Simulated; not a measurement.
# SiC (P6_3mc): H_i (bond centre, by C), q = −1, part 2 of 2

Wanted: the geometry of H_i (bond centre, by C) at charge −1 in SiC (P6_3mc), and the states that it brings. We take a cell of 108 host atoms with 1 H put in.

Plane-wave PAW DFT, r2SCAN; relaxation and single points of a defect supercell at fixed charge in a uniform background.

So far. Step 2 (Geometry, r2SCAN): Among the atoms that came to bonding distance: Si89–Si17 2.44 Å (from 3.08); Si89–Si77 2.44 Å (from 3.08).

### Step 3. Single point on the relaxed structure

Level of this step: plane-wave PAW DFT, r2SCAN; single point of a charged defect supercell on the structure relaxed with r2SCAN; PAW set soft_1.

The relaxed structure is kept and the sampling changed to a 2×2×2 shifted mesh. This run also reports how far each state near the gap is spread.

The sampling is now a 2×2×2 shifted mesh.

qm1.point/input.yaml

```yaml
crystal:
  checkpoint: "../qm1.relax.run"
  host: checkpoint
total_charge: -1
basis:
  ecutwfc: 500
  xc_grid: 2
hamiltonian:
  xc: r2scan
  pseudopotentials: { kind: paw, paw: { folder: soft_1 } }
kpoints:
  mp_grid: { grid: [2, 2, 2], shift: [0.5, 0.5, 0.5] }
scf:
  occupations: { method: fermi_dirac, width: 0.01 }
  max_iter: 80
output:
  forces: true
  eigenvalues: true
  charged_corrections:
    epsilon: [7.09, 7.09, 7.35]
    static_epsilon: [10.43, 10.43, 10.95]
    defect_position: [0.611111, 0.388889, 0.520626]
  eigenstates: { localisation: true }
  populations: true
  band_densities: [{ bands: [v1, v1] }, { bands: [c1, c1] }]
  write_density: true
  write_potential: true
  volumetric_format: npy
checkpoint:
  read: "../qm1.relax.run"
  write: "../qm1.point.run"
  compress: false
  write_wavefunctions: false
  write_every: 100000
```

Command:

```
$ dft run input.yaml --threads 8 --pin off --max-ram 15073MiB --backend cpu --events-out ev --progress --plain --runs-dir out
```

Numbers of over 12 decimals in the logs are rounded to 6 here.

Log:

```text
[...]
crystal.checkpoint: the structure is that of <dir>, a `relax` run, at its step 11: its result, under r2scan at a charge of -1 e; 109 atoms read, 0 with a starting moment; crystal.structure_sha256 for this input is
[...]
Crystal: 109 atoms, lattice volume = 1116.095 Å³
Basis set: ecut = 500 eV, 28399 PW (Γ), exchange–correlation on 144×144×240 points (8 copies of the dense FFT grid, shifted against one another)
Bands: 326, of which v1, the nominal top of the filled ones, is band 217 counted from 1 (216 counted from 0)
Symmetry: 1 space group operations
[...]
k-points: 4 of 8 (time reversal used)
[...]
SCF iter   7: F=-48132.861070 eV  HF=-48132.861070 eV  |F-HF|=1.30e-9  |Δ(HF+E_count)|=   5.14e-8  Δρ=7.14e-7  dr2=6.20e-9  dr2_τ=5.87e-10  ethr=2.30e-11  ⟨swp⟩=14.0  Hψ=9372  notcnv=0
SCF 1 converged in 7 iterations: F = -48132.861070 eV  dr2 = 6.20e-9
[...]
SCF converged after 7 iterations
Free energy (F): -48132.861070 eV
[...]
Internal energy: -48132.861070 eV  (E = F + TS)
E sigma→0 (E₀):  -48132.861070 eV
Fermi energy:    11.746648 eV
[...]
--- Forces (eV/Å), atoms counted from 1 ---
  atom   1  Si     0.05221517    -0.02511533     0.04797390
  atom   2  Si    -0.04991515     0.02793269     0.04905189
  [... 44 atoms left out ...]
  atom  47  C      0.08408659     0.05609722    -0.08842704
  [... 2 atoms left out ...]
  atom  50  Si    -0.06152863     0.04237887     0.03268135
  atom  51  Si     0.04275109    -0.01850771     0.07535957
  [... 1 atom left out ...]
  atom  53  Si     0.01319383    -0.01354598    -0.00348725
  [... 5 atoms left out ...]
  atom  59  C     -0.04149813     0.02449698     0.00869047
  [... 29 atoms left out ...]
  atom  89  Si     0.08803256    -0.05700478     0.02027896
  [... 2 atoms left out ...]
  atom  92  C      0.12867822    -0.06524858    -0.07014224
  [... 2 atoms left out ...]
  atom  95  C      0.03513545    -0.10295892    -0.10361678
  [... 5 atoms left out ...]
  atom 101  Si     0.00637149     0.00487160     0.00017374
  [... 7 atoms left out ...]
  atom 109  H      0.01140004    -0.01088373     0.00656815
  max |Σ_I F_I| component: 6.40e-2 eV/Å
[...]
F Makov-Payne    = n/a  (the rows are of the electrons' constant alone; dft place-levels tells what screens the charge)
[...]
--- Band table (eV) ---
[...]
[... further k-points left out ...]
--- Löwdin populations: 109 sites ---
  site symbol       q [e]
     0     Si      2.9387
     1     Si      2.9404
  [... 44 atoms left out ...]
    46      C      4.9841
  [... 2 atoms left out ...]
    49     Si      2.9460
    50     Si      2.9366
  [... 1 atom left out ...]
    52     Si      2.9373
  [... 5 atoms left out ...]
    58      C      4.9013
  [... 29 atoms left out ...]
    88     Si      3.3142
  [... 2 atoms left out ...]
    91      C      4.9681
  [... 2 atoms left out ...]
    94      C      4.9840
  [... 5 atoms left out ...]
   100     Si      2.9373
  [... 7 atoms left out ...]
   108      H      0.8529
  spilling = 0.010520 (of n_electrons = 434.000000)
--- Band densities, each state counted as filled ---
  window                                       electrons  max residual (eV)  cut levels
  bands: [v1, v1]                               2.000000             2.3e-9           0
  bands: [c1, c1]                               2.000000             4.5e-4           0
```

The job ended after 1.9 min (8 threads of Arm Neoverse V1, shared host; peak memory 8.2 GiB; 14 min of CPU time).

In the SCF lines HF is the Harris–Foulkes energy and dr2 the Hartree energy of the density residual, in eV; the loop may stop once dr2 is under the threshold and the program's other checks hold. Hψ counts applications of the Hamiltonian.

Under r2SCAN at a 2×2×2 shifted mesh the largest force component on this structure is 0.20 eV/Å, so it isn't at rest in these settings.

From eigenstates.tsv, first k-point; energies on the run's zero. The participation number counts the atoms that a state is spread over, of 109; bands count from 0.

| spin | band | energy (eV) | occupation | participation | largest share on | share |
| --- | --- | --- | --- | --- | --- | --- |
| both | 211 | 8.763 | 2.00 | 71.2 | C19 | 0.03 |
| both | 212 | 8.899 | 2.00 | 83.3 | C94 | 0.02 |
| both | 213 | 8.928 | 2.00 | 74.7 | C105 | 0.03 |
| both | 214 | 9.019 | 2.00 | 72.9 | C71 | 0.04 |
| both | 215 | 9.119 | 2.00 | 72.1 | C23 | 0.03 |
| both | 216 | 11.527 | 2.00 | 14.7 | Si89 | 0.22 |
| both | 217 | 12.206 | 0.00 | 75.9 | Si100 | 0.02 |
| both | 218 | 12.287 | 0.00 | 64.7 | Si28 | 0.03 |
| both | 219 | 12.590 | 0.00 | 76.6 | Si27 | 0.03 |
| both | 220 | 12.696 | 0.00 | 96.1 | Si3 | 0.02 |
| both | 221 | 12.941 | 0.00 | 93.0 | Si89 | 0.03 |

Under r2SCAN at the first k-point of a 2×2×2 shifted mesh, the highest filled state is spread over 15 of 109 atoms, and the lowest empty one, 0.68 eV above it, is spread over 76 of 109 atoms.

Löwdin populations of the atoms near the centre, and their excess over far atoms of the same element, which can also hold differences between inequivalent host sites (the log counts sites from 0):

| atom | distance from the centre (Å) | electrons | excess |
| --- | --- | --- | --- |
| H109 | 0.13 | 0.853 | - |
| C59 | 1.19 | 4.901 | -0.082 |
| Si89 | 1.70 | 3.314 | 0.365 |
| C95 | 2.42 | 4.984 | 0.001 |
| C47 | 2.42 | 4.984 | 0.001 |
| Si101 | 2.43 | 2.937 | -0.012 |
| Si53 | 2.43 | 2.937 | -0.012 |
| Si51 | 2.44 | 2.937 | -0.012 |

Smooth density of the highest filled band in the ac plane at fractional y = 0.389, through the centre, with atoms of Si and C and H within 0.45 Å of it.

Values in units of 1e-2 Å⁻³, 13 rows by 16 columns, each cell a mean:
```
0.0 0.0 0.0 0.0 0.1 0.1 0.0 0.0 0.0 0.0 0.0 0.0 0.0 0.0 0.0 0.0
0.0 0.0 0.0 0.0 0.0 0.1 0.1 0.0 0.0 0.0 0.0 0.0 0.0 0.0 0.0 0.0
0.0 0.1 0.2 0.2 0.1 0.0 0.0 0.1 0.3 0.2 0.1 0.0 0.0 0.1 0.1 0.0
0.0 0.0 0.2 0.3 0.1 0.0 0.0 0.2 0.3 0.2 0.0 0.0 0.1 0.1 0.1 0.1
0.2 0.1 0.0 0.1 0.2 0.2 0.2 0.1 0.0 0.0 0.1 0.1 0.1 0.1 0.1 0.2
0.6 0.3 1.6 0.5 0.2 0.3 0.2 0.2 1.1 0.7 0.2 0.6 0.7 1.3 2.5 1.8
0.8 0.4 1.2 0.6 0.1 0.1 0.1 0.2 0.6 0.4 1.3 2.3 1.3 0.9 1.2 1.0
1.3 0.6 0.1 0.0 0.0 0.0 0.0 0.1 0.1 0.2 0.6 1.0 0.3 0.4 0.3 0.3
0.3 1.1 1.0 0.3 0.0 0.0 0.0 0.0 0.4 1.5 1.4 0.3 0.3 0.3 0.2 0.2
0.1 0.2 0.2 0.2 0.1 0.0 0.0 0.1 0.2 0.2 0.2 0.0 0.0 0.1 0.0 0.0
0.0 0.0 0.1 0.1 0.0 0.0 0.0 0.1 0.1 0.1 0.0 0.0 0.0 0.0 0.0 0.0
0.0 0.0 0.0 0.0 0.0 0.1 0.1 0.1 0.0 0.0 0.0 0.0 0.0 0.0 0.0 0.0
0.0 0.0 0.0 0.0 0.0 0.0 0.0 0.0 0.0 0.0 0.0 0.0 0.0 0.0 0.0 0.0
```
Columns run along a (9.2 Å), rows up along c (15.1 Å). Atoms in or near the plane, at fractional coordinates: Si at (0.22, 0.33), Si at (0.22, 0.67), Si at (0.00, 0.00), C at (0.00, 0.87), C at (0.00, 0.37), C at (0.22, 0.21), C at (0.22, 0.54), Si at (0.56, 0.33), Si at (0.33, 0.50), Si at (0.33, 0.00), C at (0.33, 0.87), C at (0.33, 0.37), C at (0.56, 0.21), Si at (0.89, 0.33) and more.

Smooth density of the lowest empty band in the ac plane at fractional y = 0.389, through the centre, with atoms of Si and C and H within 0.45 Å of it.

Ten steps, logarithmic in the rise over the least value, from '_' (0.00 × 1e-2 Å⁻³) to '@' (1.40 × 1e-2 Å⁻³), each cell a mean:
```
**==******########++**%%%%%%%%%%##**++##%%%%%%%%@@%%
++++====++++++****++++++**********++++++************
++++--....::::--======::::::::----====--::::::::--==
====--::........::----------::..::--==--------::::::
----::::::::::::::::--========--::::----==++++==--::
..______........____..--======--::..__::--==++++==::
________..::....______..------::________::======::..
----==--............::::::..::----::::......::::----
++++++++==::::::::::::------==++====----------++++++
========--::..........::::::------::::::::::--------
::......::----::..__..::::......____....::==++==--::
::....::--==--::::..::::::::............::==++++==--
--::..::::::::::--==----::::....__..::====----------
==::::----====++++======++++====--::--++**********++
++----====++******++==++++********++====++**####****
##**++----====++++**++======++++******==--====++++**
++==--==****++----====--==++++==--========--========
::::::==++**++------::::--++++--::------::--++++--::
====--::++####++==------++++++++====--::--**####**==
%%%%##**++##%%%%######******##%%%%%%##**++**##%%%%%%
@@@@@@##++++##%%%%%%%%##**++**##%%@@%%%%**====**%%@@
@@@@%%**==--++##%%%%%%##++--==**%%%%%%##++--::++##%%
%%##**==::==++######**++----==**######++----==++**##
++==++******##%%##==++############**==**####%%%%%%%%
```
Columns run along a (9.2 Å), rows up along c (15.1 Å). Atoms in or near the plane, at fractional coordinates: Si at (0.22, 0.33), Si at (0.22, 0.67), Si at (0.00, 0.00), C at (0.00, 0.87), C at (0.00, 0.37), C at (0.22, 0.21), C at (0.22, 0.54), Si at (0.56, 0.33), Si at (0.33, 0.50), Si at (0.33, 0.00), C at (0.33, 0.87), C at (0.33, 0.37), C at (0.56, 0.21), Si at (0.89, 0.33) and more.

Valence density in the ac plane at fractional y = 0.389, through the centre, with atoms of Si and C and H within 0.45 Å of it. It is the smooth field of the valence electrons, not physical close to the nuclei.

Values in e/Å³, 13 rows by 16 columns, each cell a mean:
```
0.5 0.3 0.1 0.1 0.2 0.4 0.4 0.2 0.1 0.2 0.4 0.5 0.3 0.1 0.1 0.3
1.3 0.8 0.2 0.1 0.4 1.2 1.1 0.4 0.1 0.3 0.9 1.3 0.6 0.2 0.2 0.6
0.3 0.3 0.1 0.1 0.2 0.3 0.3 0.2 0.1 0.2 0.3 0.3 0.2 0.1 0.1 0.2
0.1 0.2 0.3 0.3 0.2 0.1 0.1 0.2 0.3 0.2 0.1 0.1 0.2 0.3 0.3 0.2
0.1 0.2 0.3 0.3 0.3 0.1 0.2 0.3 0.4 0.3 0.1 0.1 0.2 0.3 0.3 0.2
0.2 0.4 0.9 1.0 0.6 0.3 0.4 0.8 0.9 0.7 0.3 0.1 0.4 0.9 0.9 0.5
0.3 0.5 0.7 0.7 0.6 0.3 0.4 0.6 0.5 0.7 0.4 0.3 0.5 0.7 0.7 0.5
0.9 0.6 0.3 0.2 0.4 0.8 0.8 0.4 0.2 0.2 0.5 0.7 0.5 0.2 0.2 0.5
1.0 0.9 0.5 0.3 0.6 0.9 0.9 0.6 0.3 0.5 0.9 1.0 0.7 0.4 0.4 0.8
0.1 0.2 0.5 0.7 0.4 0.1 0.1 0.4 0.7 0.5 0.2 0.1 0.3 0.6 0.6 0.2
0.1 0.3 0.8 1.1 0.5 0.2 0.2 0.6 1.1 0.8 0.2 0.2 0.4 1.0 1.0 0.4
0.1 0.1 0.1 0.2 0.1 0.1 0.1 0.1 0.1 0.1 0.1 0.1 0.1 0.1 0.1 0.1
0.4 0.3 0.2 0.2 0.2 0.3 0.3 0.2 0.2 0.2 0.3 0.4 0.3 0.2 0.2 0.3
```
Columns run along a (9.2 Å), rows up along c (15.1 Å). Atoms in or near the plane, at fractional coordinates: Si at (0.22, 0.33), Si at (0.22, 0.67), Si at (0.00, 0.00), C at (0.00, 0.87), C at (0.00, 0.37), C at (0.22, 0.21), C at (0.22, 0.54), Si at (0.56, 0.33), Si at (0.33, 0.50), Si at (0.33, 0.00), C at (0.33, 0.87), C at (0.33, 0.37), C at (0.56, 0.21), Si at (0.89, 0.33) and more.

From the caveats of place-levels on the r2SCAN run of this state at a 2×2×2 shifted mesh, each cut to its opening words:

- charge −1: it parts from the run at its places by a charge that spreads by about 1.6 Å along one vector (1.4 Å or more is wide), by its potential at epsilon [7.09, 7.09, [...]

### Step 4. Summary of results

* charge: −1
* total moment: none, the run has no spin polarisation
* energy gained in the first finished relaxation of this state as set up: 11.78 eV, from the start as set up
* largest displacement from the places given at the start: 0.75 Å
* neighbours of H109: C 1.08, Si 1.81, Si 2.32, Si 2.38, Si 2.38, C 2.47, C 2.48 Å
* highest filled state at the first k-point: spread over 15 of 109 atoms
* lowest empty state at the first k-point: 0.68 eV above it, spread over 76 of 109 atoms

In words: At charge −1 the cell relaxes by 11.78 eV from its start (a figure that depends in part on that start) in its first finished relaxation; after the last one (r2SCAN) atoms stand up to 0.75 Å from the places given at the start; at the first k-point the highest filled state is spread over 15 of 109 atoms and the lowest empty one lies 0.68 eV above it. place-levels (r2SCAN) holds charge −1 at 0 μB (lowest) and 2 μB (0.31 eV over the lowest), and puts (0/−1) at 2.47 eV above the valence top, with a gap of 2.37 eV. The energy fell by 11.784 eV from the randomly displaced start; against the sites as typed, Si89 ends farthest off, by 0.75 Å, once the mean shift is taken out. Against a neutral run at the same places, place-levels reads the difference in charge as wide (1.64 Å where it is widest against the cell, wide from 1.39 Å); the carrier so read can be that of either run. Limits: r2SCAN makes the gap too small and tends to spread out bound carriers; force components of up to 0.20 eV/Å remain in a run at the final settings.

[Logs are printed without paths, hosts, clocks, repeated set-up lines and the standing remarks that a program may print on its own settings, such as how far it seeks lower states.]

[Hosts, paths, dates, database ids (printed as entryN), source tags and the programs' standing remarks are cut or masked in the printed files.]

[A defect's name tells the site on which it was built; relaxed atoms can leave that site.]

[For some hosts the program warned that the k-mesh of the response run may be too coarse for force constants and the static dielectric constant; such warnings are not shown here.]
